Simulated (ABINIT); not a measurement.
Planning a run of ABINIT 10.8.3 on MgF2 (Sellaite). The input:

```
acell 3*1.0 Angstrom
rprim 
  4.625000000000 0.000000000000 0.000000000000
  0.000000000000 4.625000000000 0.000000000000
  0.000000000000 0.000000000000 3.052000000000
ntypat 2
znucl 12 9
natom 6
typat 1 1 2 2 2 2
xred 
  0.000000000000 0.000000000000 0.000000000000
  0.500000000000 0.500000000000 0.500000000000
  0.303000000000 0.303000000000 0.000000000000
  0.197000000000 0.803000000000 0.500000000000
  0.697000000000 0.697000000000 0.000000000000
  0.803000000000 0.197000000000 0.500000000000
pp_dirpath "pseudos"
pseudos "Mg.upf, F.upf"
ecut 38
ngkpt 4 4 4
nshiftk 1
shiftk 0 0 0
kptopt 1
chksymbreak 0
iscf -2
irdden 1
istwfk *1
nband 111
nbdbuf 10
tolwfr 1e-09
nstep 60
prtvol 0
indata_prefix "in"
outdata_prefix "out"
tmpdata_prefix "tmp"
```

```sh
OMP_NUM_THREADS=1 mpirun -n 4 abinit run.abi > log
```

Question: How long will it take on 4 MPI ranks of Arm Neoverse V1, shared host, and how much memory?

It took 73 s; on shared hardware allow 37 s to 2.4 min. Peak host memory was 0.43 GiB.

[Paths, hosts, dates, memory and timing lines, banners, echoed tables and standing remarks are left out of the program output.]

[Logs are printed without paths, hosts, clocks, repeated set-up lines and the standing remarks that a program may print on its own settings, such as how far it seeks lower states.]

[Runs of the session that timed out or met a known fault of the program may be left out.]

[Hosts, paths, dates, database ids (printed as entryN), source tags and the programs' standing remarks are cut or masked in the printed files.]

[G0W0 gaps are taken among the corrected bands and points alone; a level outside them can change the order at an edge.]

[Where the unnamed code stands beside ABINIT at settings called matched, ABINIT's density can come from a denser mesh and the files from another edition; pairs whose starting gaps differed by over 0.03 eV were left out, so agreement reads better than it is.]
